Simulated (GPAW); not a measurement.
**How TiS2 absorbs and reflects light**

Aim: the dielectric function of TiS2, and the optical constants that follow from it. The cell comes from an older database entry, whose edges can differ from later determinations, mostly by under a per cent.

Main program and level: GPAW 26.7.0; DFT, PBE, plane-wave PAW (GPAW data sets), scalar-relativistic, RPA, optical limit.

The database entry behind the starting cell is an old determination (1949), so it need not match the best structure at ambient conditions.

**1. The structure**

Symmetry: P-3m1, No. 164, trigonal system. Conventional cell: a = 3.412 Å, b = 3.412 Å, c = 5.695 Å, α = 90.00°, β = 90.00°, γ = 120.00°. Nearest to Ti lie 6 S at 2.43 Å. Nearest to S lie 3 Ti at 2.43 Å. Farther neighbours and most contacts between anions are not listed.

**2. Ground state**

The self-consistent density comes first; it also tells whether there is a gap, which decides the occupations and the need for a Drude term.

This step: DFT, PBE, plane-wave PAW (GPAW data sets), scalar-relativistic, ground state (GPAW 26.7.0).

File gs.py:

```python
from ase import Atoms
from ase.dft.bandgap import bandgap
from gpaw import GPAW, PW, FermiDirac

atoms = Atoms(['Ti', 'S', 'S'],
              cell=[[3.412000000000, 0.000000000000, 0.000000000000],
                    [-1.706000000000, 2.954878677700, 0.000000000000],
                    [0.000000000000, 0.000000000000, 5.695000000000]],
              scaled_positions=[[0.000000000000, 0.000000000000, 0.000000000000],
                                [0.666666666700, 0.333333333300, 0.750000000000],
                                [0.333333333300, 0.666666666700, 0.250000000000]],
              pbc=[True, True, True])
atoms.calc = GPAW(mode=PW(500), xc='PBE', kpts={'size': (9, 9, 4), 'gamma': True},
                  occupations=FermiDirac(0.05), maxiter=150, txt='gs.txt')
print('energy (eV)', atoms.get_potential_energy())
print('Fermi level (eV)', atoms.calc.get_fermi_level())
print('valence electrons', atoms.calc.get_number_of_electrons())
print('gap (eV)', bandgap(atoms.calc, output=None)[0])
print('direct gap (eV)', bandgap(atoms.calc, direct=True, output=None)[0])
atoms.calc.write('gs.gpw')
```

Launch:

```console
OMP_NUM_THREADS=1 python gs.py
```

Numbers of over 12 decimals in the logs are rounded to 6 here.

The log of the run:

```text
__  _  _
 | _ |_)|_||  |
 |__||  | ||/\| - 26.7.0

Versions:
  Python: 3.12.14
  ASE:    3.29.0
  Numpy:  2.5.5
  Scipy:  1.18.1
  Libxc:  7.0.0

Input parameters:
  mode=PW(ecut=500.0),
  kpts=MonkhorstPack(size=(9, 9, 4), gamma=True),
  maxiter=150,
  occupations=Occupations(name='fermi-dirac', width=0.05, fixmagmom=False),
  xc=XC(name='PBE')

Diagonalizing LCAO Hamiltonian
Converting LCAO to pw mode

            S

         S

       Ti

Atoms  # Å, Bohr magnetons
|   | symbol |         x |        y |        z |    initial magnetic moments |
| 0 |     Ti |  0.000000 | 0.000000 | 0.000000 | ( 0.0000,  0.0000,  0.0000) |
| 1 |      S |  1.706000 | 0.984960 | 4.271250 | ( 0.0000,  0.0000,  0.0000) |
| 2 |      S | -0.000000 | 1.969919 | 1.423750 | ( 0.0000,  0.0000,  0.0000) |

Unit cell  # Å
| periodic |         x |        y |        z |  lengths |     angles |
|      yes |  3.412000 | 0.000000 | 0.000000 | 3.412000 |  90.000000 |
|      yes | -1.706000 | 2.954879 | 0.000000 | 3.412000 |  90.000000 |
|      yes |  0.000000 | 0.000000 | 5.695000 | 5.695000 | 120.000000 |

Number of symmetries: 12
Symmetry operations  # r_c * U_cc + t_c -> r_c
|    | kind |            matrix            |
|  0 |  σ   |  1, 1, 0,  0,-1, 0,  0, 0, 1 |
|  1 |  S6  |  1, 1, 0, -1, 0, 0,  0, 0,-1 |
|  2 |  E   |  1, 0, 0,  0, 1, 0,  0, 0, 1 |
|  3 |  C2  |  1, 0, 0, -1,-1, 0,  0, 0,-1 |
|  4 |  C2  |  0, 1, 0,  1, 0, 0,  0, 0,-1 |
|  5 |  C3  |  0, 1, 0, -1,-1, 0,  0, 0, 1 |
|  6 |  S6  |  0,-1, 0,  1, 1, 0,  0, 0,-1 |
|  7 |  σ   |  0,-1, 0, -1, 0, 0,  0, 0, 1 |
|  8 |  σ   | -1, 0, 0,  1, 1, 0,  0, 0, 1 |
|  9 |  i   | -1, 0, 0,  0,-1, 0,  0, 0,-1 |
| 10 |  C3  | -1,-1, 0,  1, 0, 0,  0, 0, 1 |
| 11 |  C2  | -1,-1, 0,  0, 1, 0,  0, 0,-1 |

BZ-sampling:
  Number of BZ points: 324
  Number of IBZ points: 43

  Monkhorst-Pack size: [9, 9, 4]
  Monkhorst-Pack shift: [0.0, 0.0, 0.125]

K-points  # in reciprocal-cell coordinates
|     |                                coordinates |     weight |
|   0 | (  0.00000000,   0.00000000,   0.00000000) | 0.00308642 |
|   1 | (  0.00000000,   0.00000000,   0.25000000) | 0.00617284 |
|   2 | (  0.00000000,   0.00000000,   0.50000000) | 0.00308642 |
|   3 | (  0.11111111,   0.00000000,  -0.25000000) | 0.01851852 |
|   4 | (  0.11111111,   0.00000000,   0.00000000) | 0.01851852 |
|   5 | (  0.11111111,   0.00000000,   0.25000000) | 0.01851852 |
|   6 | (  0.11111111,   0.00000000,   0.50000000) | 0.01851852 |
|   7 | (  0.22222222,  -0.11111111,   0.00000000) | 0.01851852 |
|   8 | (  0.22222222,  -0.11111111,   0.25000000) | 0.03703704 |
|   9 | (  0.22222222,  -0.11111111,   0.50000000) | 0.01851852 |
| ... |                                            |            |
|  42 | (  0.44444444,   0.44444444,   0.50000000) | 0.01851852 |

Plane wave coefficients: 1472
Cutoff: 500.0 eV

Spin-components: 1 (collinear spins)
Bands:           19
Projectors:      16
Spin-degeneracy: 2
Datatype:        complex128

Parallelization:
  kpt:    1
  domain: 1
  band:   1

Density:
  Valence electrons: 24.0
  Components: 1
  Grid points: [18 18 30]
  Charge: 0.0  # |e|

Potential:
  Grid points: [18 18 30]

species:
  Ti:
    name:    Titanium
    id:
    Z:       22.0
    valence: 12
    core:    10
    charge:  0.0  # [|e|]
    compensation charges:
      type: gauss
      rc: 0.38  # [Å]
      lmax: 2
    cutoffs:
      filter: 2.23  # [Å]
      core: 1.02  # [Å]
    projectors
    | kind |    occ | energy [eV] | rcut [Å] |
    |   3s |  2.000 |     -62.623 |    1.270 |
    |   4s |  2.000 |      -4.466 |    1.270 |
    |   3p |  6.000 |     -38.862 |    1.058 |
    |   4p |  0.000 |      -1.466 |    1.058 |
    |   3d |  2.000 |      -4.258 |    1.058 |
    |    d |        |      22.953 |    1.058 |

    Using partial waves for Ti as LCAO basis

  S:
    name:    Sulfur
    id:
    Z:       16.0
    valence: 6
    core:    10
    charge:  0.0  # [|e|]
    compensation charges:
      type: gauss
      rc: 0.24  # [Å]
      lmax: 2
    cutoffs:
      filter: 1.77  # [Å]
      core: 1.66  # [Å]
    projectors
    | kind |    occ | energy [eV] | rcut [Å] |
    |   3s |  2.000 |     -17.254 |    0.974 |
    |   3p |  4.000 |      -7.008 |    0.979 |
    |    s |        |       9.957 |    0.974 |
    |    p |        |      20.203 |    0.979 |
    |    d |        |       0.000 |    0.900 |

    Using partial waves for S as LCAO basis

Reference energy: -44939.254077  # eV

eigensolver:
  PPCG
  Converge bands: occupied
  niter=2

density mixing:
  MSR1-Mixer
  Pratt-step length: 0.05
  Maximum mixing coefficient: 0.75
  Old densities: 10
  SVD Regularization: 0.005
  Good broyden scale: 1.0
  Trust region scale: 1.0
  Backstep threshold: 4.0
  History deletion threshold: 6.0
  Fourier metric: weight=20.0, sigma=0.015

occupation numbers:
  Fermi-Dirac:
    width: 0.0500  # eV

poisson solver:
  ecut: 4000.0  # eV

xc functional:
  name: PBE with 2 nearest neighbor stencil

convergence criteria:
- Maximum [total energy] change in last 3 cyles: 0.0005 eV / valence electron
- Maximum integral of absolute [dens]ity change: 0.0001 electrons / valence electron
- Maximum integral of absolute [eigenst]ate change: 4e-08 eV^2 / valence electron
maximum number of iterations: 150

SCF iterations
|iter     |      energy | eigst |  dens |
|iter:   1||  -19.493068 | +0.12 |       |
|iter:   2||  -19.233362 | -1.76 | -1.04 |
|iter:   3||  -18.677091 | -1.32 | -1.11 |
|iter:   4||  -18.684522 | -2.54 | -1.54 |
|iter:   5||  -18.695967 | -3.09 | -1.79 |
|iter:   6||  -18.691035c| -3.35 | -2.10 |
|iter:   7||  -18.690502c| -4.45 | -2.70 |
|iter:   8||  -18.690524c| -5.86 | -3.45 |
|iter:   9||  -18.690519c| -7.15 | -4.09c|
|iter:  10||  -18.690521c| -7.53c| -4.69c|

Converged in 10 steps
SCF loop duration: 17.068 s (1.707 s/step)
Energy contributions relative to reference atoms: (reference = -44939.254077)

Energy contributions:
  Kinetic:          19.902610
  Coulomb:         -22.374418
  Zero:              0.165979
  External:          0.000000
  Xc:              -16.382027
  Entropy:          -0.005330
  Spinorbit:         0.000000
  ----------------------------
  Free energy:     -18.693186
  Extrapolated:    -18.690521

dipole moment: (-5.455201, -9.448685, -18.210650)  # |e|*Ang

Fermi level: 5.864
Eigenvalues  # (at kpt = [0.000, 0.000, 0.000])
| band index |      eig [eV] | occ [0-2] |
|          0 |       -51.786 |     2.000 |
|        ... |               |           |
|          2 |       -27.975 |     2.000 |
|          3 |       -27.975 |     2.000 |
|          4 |        -7.895 |     2.000 |
|          5 |        -6.217 |     2.000 |
|          6 |         0.530 |     2.000 |
|          7 |         3.092 |     2.000 |
|          8 |         3.092 |     2.000 |
|          9 |         5.828 |     1.349 |
|         10 |         5.923 |     0.469 |
|         11 |         5.923 |     0.469 |
|         12 |         6.354 |     0.000 |
|         13 |         6.354 |     0.000 |
|         14 |         6.769 |     0.000 |
|         15 |         9.299 |     0.000 |
|         16 |         9.299 |     0.000 |
|         17 |        11.910 |     0.000 |
|         18 |        12.722 |     0.000 |

No gap
No difference between direct/indirect transitions

--- standard output ---
energy (eV) -18.690521
Fermi level (eV) 5.864176
valence electrons 24.0
gap (eV) 0.0
direct gap (eV) 0.0
```

Wall time 19 s (1 thread of Arm Neoverse V2, shared host); peak memory 0.16 GiB.

Read-outs, printed or worked out from the files:

| Item | Value |
| --- | --- |
| energy | -18.69 eV |
| Fermi energy | 5.864 eV |
| electrons | 24 |

There are states at the Fermi level within the smearing, so the occupations stay smeared and the carriers get a Drude term.

**3. Bands for the response**

At the fixed density, many empty bands are solved on the mesh of the response, since the spectrum sums over them.

This step: DFT, PBE, plane-wave PAW (GPAW data sets), scalar-relativistic, bands at fixed density (GPAW 26.7.0).

File nscf.py:

```python
from ase.dft.bandgap import bandgap
from gpaw import GPAW, FermiDirac

calc = GPAW('gs.gpw').fixed_density(kpts={'size': (12, 12, 6), 'gamma': True}, nbands=46, convergence={'bands': 40},
                                    occupations=FermiDirac(0.05), txt='nscf.txt')
print('gap (eV)', bandgap(calc, output=None)[0])
print('direct gap (eV)', bandgap(calc, direct=True, output=None)[0])
print('top band over the Fermi level (eV)', min(calc.get_eigenvalues(kpt=k)[39] for k in range(len(calc.get_ibz_k_points()))) - calc.get_fermi_level())
calc.write('full.gpw', mode='all')
```

Launch:

```console
OMP_NUM_THREADS=1 python nscf.py
```

The log of the run:

```text
Diagonalizing LCAO Hamiltonian
Converting LCAO to pw mode
convergence criteria:
- Maximum integral of absolute [eigenst]ate change: 4e-08 eV^2 / valence electron
maximum number of iterations: 150

SCF iterations
|iter     |      energy | eigst |  dens |
|iter:   1||             | +3.38 |       |
|iter:   2||             | +2.02 |       |
|iter:   3||             | +1.07 |       |
|iter:   4||             | +0.02 |       |
|iter:   5||             | -0.93 |       |
|iter:   6||             | -1.91 |       |
|iter:   7||             | -2.83 |       |
|iter:   8||             | -3.81 |       |
|iter:   9||             | -4.69 |       |
|iter:  10||             | -5.63 |       |
|iter:  11||             | -6.48 |       |
|iter:  12||             | -7.19 |       |
|iter:  13||             | -7.78c|       |
SCF steps: 13
  __  _  _
 | _ |_)|_||  |
 |__||  | ||/\| - 26.7.0

Versions:
  Python: 3.12.14
  ASE:    3.29.0
  Numpy:  2.5.5
  Scipy:  1.18.1
  Libxc:  7.0.0

Input parameters:
  mode=PW(ecut=500.0),
  convergence={'bands': 40},
  gpts=array([18, 18, 30]),
  kpts=MonkhorstPack(size=(12, 12, 6), gamma=True),
  maxiter=150,
  nbands=46,
  occupations=Occupations(name='fermi-dirac', width=0.05, fixmagmom=False),
  parallel={},
  xc=XC(name='PBE')

--- standard output ---
gap (eV) 0.0
direct gap (eV) 0.0
top band over the Fermi level (eV) 25.560349
```

The job ended after 2 min (1 thread; peak memory 0.29 GiB).

[end of part 1 of 2]

[Machine, clock and banner lines and Python warnings are left out of the logs.]

[Logs are printed without paths, hosts, clocks, repeated set-up lines and the standing remarks that a program may print on its own settings, such as how far it seeks lower states.]

[Hosts, paths, dates, database ids (printed as entryN), source tags and the programs' standing remarks are cut or masked in the printed files.]
